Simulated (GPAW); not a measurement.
## Energy-loss spectra of KBr at finite momentum

What would EELS show for KBr at finite q?

Calculated with GPAW 26.7.0; DFT, PBE, plane-wave PAW (GPAW data sets), scalar-relativistic, RPA, finite momentum transfer.

## Step 1: Set-up

It takes space group Fm-3m (No. 225, cubic). Conventional cell: a = 6.600 Å, b = 6.600 Å, c = 6.600 Å, α = 90.00°, β = 90.00°, γ = 90.00°. Nearest to Br lie 6 K at 3.30 Å. K has 6 Br at 3.30 Å nearest. Farther neighbours and most contacts between anions are not listed.

## Step 2: Ground state

The self-consistent density comes first; it also tells whether there is a gap, which decides the occupations and the need for a Drude term.

This step: DFT, PBE, plane-wave PAW (GPAW data sets), scalar-relativistic, ground state (GPAW 26.7.0).

gs.py reads:

```python
from ase import Atoms
from ase.dft.bandgap import bandgap
from gpaw import GPAW, PW, FermiDirac

atoms = Atoms(['Br', 'K'],
              cell=[[0.000000000000, 3.300000000000, 3.300000000000],
                    [3.300000000000, 0.000000000000, 3.300000000000],
                    [3.300000000000, 3.300000000000, 0.000000000000]],
              scaled_positions=[[0.500000000000, 0.500000000000, 0.500000000000],
                                [0.000000000000, 0.000000000000, 0.000000000000]],
              pbc=[True, True, True])
atoms.calc = GPAW(mode=PW(500), xc='PBE', kpts={'size': (6, 6, 6), 'gamma': True},
                  occupations=FermiDirac(0.05), maxiter=150, txt='gs.txt')
print('energy (eV)', atoms.get_potential_energy())
print('Fermi level (eV)', atoms.calc.get_fermi_level())
print('valence electrons', atoms.calc.get_number_of_electrons())
print('gap (eV)', bandgap(atoms.calc, output=None)[0])
print('direct gap (eV)', bandgap(atoms.calc, direct=True, output=None)[0])
atoms.calc.write('gs.gpw')
```

Launch:

```console
OMP_NUM_THREADS=1 python gs.py
```

Numbers of over 12 decimals in the logs are rounded to 6 here.

What it wrote:

```text
__  _  _
 | _ |_)|_||  |
 |__||  | ||/\| - 26.7.0

Versions:
  Python: 3.12.14
  ASE:    3.29.0
  Numpy:  2.5.5
  Scipy:  1.18.1
  Libxc:  7.0.0

Input parameters:
  mode=PW(ecut=500.0),
  kpts=MonkhorstPack(size=(6, 6, 6), gamma=True),
  maxiter=150,
  occupations=Occupations(name='fermi-dirac', width=0.05, fixmagmom=False),
  xc=XC(name='PBE')

Diagonalizing LCAO Hamiltonian
Converting LCAO to pw mode

[...]
|          1 |       -12.477 |     2.000 |
|          2 |       -11.459 |     2.000 |
[...]
|          7 |        -0.198 |     2.000 |
|          8 |         4.243 |     0.000 |

Gap: 4.442 eV
Transition (v -> c):
  (s=0, k=0, n=7, [0.00, 0.00, 0.00]) -> (s=0, k=0, n=8, [0.00, 0.00, 0.00])
No difference between direct/indirect transitions

--- standard output ---
energy (eV) -6.373896
Fermi level (eV) 1.611151
valence electrons 16.0
gap (eV) 4.441543
direct gap (eV) 4.441543
[key lines of the parts left out:]
Converged in 9 steps
Free energy:      -6.373896
dipole moment: (-24.049954, -24.049954, -24.049954)  # |e|*Ang
```

Run time: 5.7 s. Hardware: 1 thread of Arm Neoverse V1, shared host; peak memory 0.14 GiB.

Numbers from this step:

- energy: -6.374 eV
- Fermi energy: 1.611 eV
- gap on the k-mesh: 4.442 eV
- direct gap on the mesh: 4.442 eV
- electrons: 16

There is a gap, 4.44 eV on this mesh (points off the mesh can give less).

## Step 3: Bands for the response

At the fixed density, many empty bands are solved on the mesh of the response, since the spectrum sums over them.

This step: DFT, PBE, plane-wave PAW (GPAW data sets), scalar-relativistic, bands at fixed density (GPAW 26.7.0).

nscf.py reads:

```python
from ase.dft.bandgap import bandgap
from gpaw import GPAW, FermiDirac

calc = GPAW('gs.gpw').fixed_density(kpts={'size': (9, 9, 9), 'gamma': True}, nbands=49, convergence={'bands': 43},
                                    occupations=FermiDirac(0.001), txt='nscf.txt')
print('gap (eV)', bandgap(calc, output=None)[0])
print('direct gap (eV)', bandgap(calc, direct=True, output=None)[0])
print('top band over the Fermi level (eV)', min(calc.get_eigenvalues(kpt=k)[42] for k in range(len(calc.get_ibz_k_points()))) - calc.get_fermi_level())
calc.write('full.gpw', mode='all')
```

Launch:

```console
OMP_NUM_THREADS=1 python nscf.py
```

What it wrote:

```text
Diagonalizing LCAO Hamiltonian
Converting LCAO to pw mode
convergence criteria:
- Maximum integral of absolute [eigenst]ate change: 4e-08 eV^2 / valence electron
maximum number of iterations: 150

SCF iterations
|iter     |      energy | eigst |  dens |
|iter:   1||             | +3.82 |       |
|iter:   2||             | +2.50 |       |
|iter:   3||             | +1.43 |       |
[...]
|iter:  16||             | -6.98 |       |
|iter:  17||             | -7.23 |       |
|iter:  18||             | -7.40c|       |
SCF steps: 18
  __  _  _
 | _ |_)|_||  |
 |__||  | ||/\| - 26.7.0

Versions:
  Python: 3.12.14
  ASE:    3.29.0
  Numpy:  2.5.5
  Scipy:  1.18.1
  Libxc:  7.0.0

Input parameters:
  mode=PW(ecut=500.0),
  convergence={'bands': 43},
  gpts=array([25, 25, 25]),
  kpts=MonkhorstPack(size=(9, 9, 9), gamma=True),
  maxiter=150,
  nbands=49,
  occupations=Occupations(name='fermi-dirac', width=0.001, fixmagmom=False),
  parallel={},
  xc=XC(name='PBE')

--- standard output ---
gap (eV) 4.441543
direct gap (eV) 4.441543
top band over the Fermi level (eV) 30.124211
```

The job ended after 76 s (1 thread; peak memory 0.21 GiB).

## Step 4: Loss at finite momentum

At finite momentum transfer the loss function −Im 1/ε shows plasmons and single-particle transitions.

This step: DFT, PBE, plane-wave PAW (GPAW data sets), scalar-relativistic, RPA, finite momentum transfer (GPAW 26.7.0).

eels.py reads:

```python
import numpy as np
from gpaw.response.df import DielectricFunction

df = DielectricFunction('full.gpw', frequencies={'type': 'nonlinear', 'domega0': 0.03, 'omega2': 8},
                        ecut=60,
                        eta=0.1,
                        nbands=43,
                        txt='df.txt')
for i, q_c in enumerate([[0.1111111111, 0.0000000000, 0.0000000000], [0.2222222222, 0.0000000000, 0.0000000000], [0.4444444444, 0.0000000000, 0.0000000000]]):
    df.get_eels_spectrum(xc='RPA', q_c=np.array(q_c), filename=f'eels_{i}.csv')
```

Launch:

```console
OMP_NUM_THREADS=1 python eels.py
```

What it wrote:

```text
Using integrator: PointIntegrator
NonLinearFrequencyDescriptor(from 0.000 to 63.145 eV, 494 points)
Nonperiodic BCs:  [False False False]
Using integrator: PointIntegrator
NonLinearFrequencyDescriptor(from 0.000 to 63.145 eV, 494 points)
Nonperiodic BCs:  [False False False]

Calculating chi0 body with:
    Ground state adapter containing:
    Number of spins: 1
    Number of kpoints: 729
    Number of irreducible kpoints: 35
    Number of completely occupied states: 8
    Number of partially occupied states: 8

    Linear response parametrization:
    q_c: [0.1111111111, 0.0, 0.0]
    Number of frequency points: 494
    Planewave cutoff: 60.0
    Number of bands: 43
    Number of planewaves: 65
    Broadening (eta): 0.1

Integrating chi0 body.

Symmetries of q_c:
    Direct symmetries (Uq -> q): 6
    Indirect symmetries (TUq -> q): 0
In total 6 allowed symmetries.

165 groups of equivalent kpoints. 77.366255% reduction.

Integral kind: spectral function
```

The job ended after 46 s (1 thread; peak memory 0.33 GiB).

This step gave:

| Item | Value |
| --- | --- |
| centre of weight of the strongest loss peak in the window | 12.35 eV |

The loss function −Im 1/ε(q,E) has structure finer than the step of the table below, so its rows give means over 0.5 eV, whole bins alone (the curve runs from 0 to 29.9 eV). Peaks (eV: height): q = 0.18 Å⁻¹ 11.63: 1.00, 12.83: 1.07, 16.75: 0.852, 19.69: 0.811, 23.15: 0.712, 24.66: 0.940, 27.64: 0.980; q = 0.37 Å⁻¹ 11.63: 0.938, 12.92: 1.01, 16.75: 0.898, 19.69: 0.824, 23.01: 0.660, 24.66: 0.933, 27.64: 0.914; q = 0.73 Å⁻¹ 11.79: 0.703, 12.83: 0.802, 16.85: 0.874, 19.69: 0.896, 20.82: 0.662, 24.66: 0.895, 27.12: 0.905.

The momentum lies along (-0.58, 0.58, 0.58); shown as far as the bands summed reach, 30 eV. Table of loss function −Im 1/ε(q,E) by energy loss; means over each step:

| energy loss (eV) | q = 0.18 Å⁻¹ | q = 0.37 Å⁻¹ | q = 0.73 Å⁻¹ |
| --- | --- | --- | --- |
| 0.5 | 3.2e-4 | 2.9e-4 | 2.2e-4 |
| 1.0 | 6.5e-4 | 6.0e-4 | 4.5e-4 |
| 1.5 | 0.00100 | 9.2e-4 | 6.9e-4 |
| 2.0 | 0.00141 | 0.00128 | 9.5e-4 |
| 2.5 | 0.00189 | 0.00171 | 0.00125 |
| 3.0 | 0.00250 | 0.00223 | 0.00160 |
| 3.5 | 0.00339 | 0.00295 | 0.00202 |
| 4.0 | 0.00509 | 0.00409 | 0.00259 |
| 4.5 | 0.0158 | 0.00734 | 0.00344 |
| 5.0 | 0.0439 | 0.0282 | 0.00588 |
| 5.5 | 0.0711 | 0.0594 | 0.0139 |
| 6.0 | 0.0662 | 0.0638 | 0.0368 |
| 6.5 | 0.104 | 0.0894 | 0.0604 |
| 7.0 | 0.158 | 0.135 | 0.0859 |
| 7.5 | 0.260 | 0.234 | 0.134 |
| 8.0 | 0.343 | 0.314 | 0.225 |
| 8.5 | 0.322 | 0.314 | 0.275 |
| 9.0 | 0.210 | 0.207 | 0.157 |
| 9.5 | 0.248 | 0.234 | 0.181 |
| 10.0 | 0.320 | 0.302 | 0.282 |
| 10.5 | 0.405 | 0.401 | 0.339 |
| 11.0 | 0.591 | 0.555 | 0.360 |
| 11.5 | 0.891 | 0.817 | 0.642 |
| 12.0 | 0.854 | 0.819 | 0.630 |
| 12.5 | 0.879 | 0.807 | 0.600 |
| 13.0 | 1.04 | 0.982 | 0.736 |
| 13.5 | 0.578 | 0.505 | 0.349 |
| 14.0 | 0.171 | 0.172 | 0.161 |
| 14.5 | 0.231 | 0.237 | 0.246 |
| 15.0 | 0.284 | 0.310 | 0.317 |
| 15.5 | 0.351 | 0.322 | 0.287 |
| 16.0 | 0.384 | 0.388 | 0.395 |
| 16.5 | 0.649 | 0.635 | 0.568 |
| 17.0 | 0.655 | 0.694 | 0.744 |
| 17.5 | 0.495 | 0.486 | 0.424 |
| 18.0 | 0.423 | 0.435 | 0.440 |
| 18.5 | 0.483 | 0.506 | 0.575 |
| 19.0 | 0.573 | 0.591 | 0.616 |
| 19.5 | 0.772 | 0.781 | 0.786 |
| 20.0 | 0.679 | 0.676 | 0.656 |
| 20.5 | 0.581 | 0.596 | 0.627 |
| 21.0 | 0.486 | 0.531 | 0.616 |
| 21.5 | 0.548 | 0.567 | 0.583 |
| 22.0 | 0.557 | 0.568 | 0.598 |
| 22.5 | 0.517 | 0.528 | 0.534 |
| 23.0 | 0.658 | 0.623 | 0.583 |
| 23.5 | 0.573 | 0.549 | 0.584 |
| 24.0 | 0.583 | 0.574 | 0.582 |
| 24.5 | 0.701 | 0.699 | 0.708 |
| 25.0 | 0.539 | 0.522 | 0.467 |
| 25.5 | 0.423 | 0.419 | 0.440 |
| 26.0 | 0.497 | 0.485 | 0.486 |
| 26.5 | 0.529 | 0.551 | 0.518 |
| 27.0 | 0.736 | 0.753 | 0.747 |
| 27.5 | 0.891 | 0.845 | 0.741 |
| 28.0 | 0.795 | 0.755 | 0.670 |
| 28.5 | 0.566 | 0.558 | 0.535 |
| 29.0 | 0.422 | 0.421 | 0.440 |
| 29.5 | 0.351 | 0.355 | 0.359 |

## Step 5: Outcome

- centre of weight of the strongest loss peak in the window (loss at finite momentum, q = 0.18 per Å): 12.4 eV

**Reading.** At q = 0.18 Å⁻¹ the loss function has distinct maxima near 11.7 eV, 12.8 eV, 24.7 eV and 27.6 eV. Heights and fine structure depend on the k-mesh and the broadening typed. The window ends at 30 eV, and stronger loss can lie above it. Excitons are missing, and the PBE gap shifts the onset of loss.

[Machine, clock and banner lines and Python warnings are left out of the logs.]

[Logs are printed without paths, hosts, clocks, repeated set-up lines and the standing remarks that a program may print on its own settings, such as how far it seeks lower states.]

[Hosts, paths, dates, database ids (printed as entryN), source tags and the programs' standing remarks are cut or masked in the printed files.]
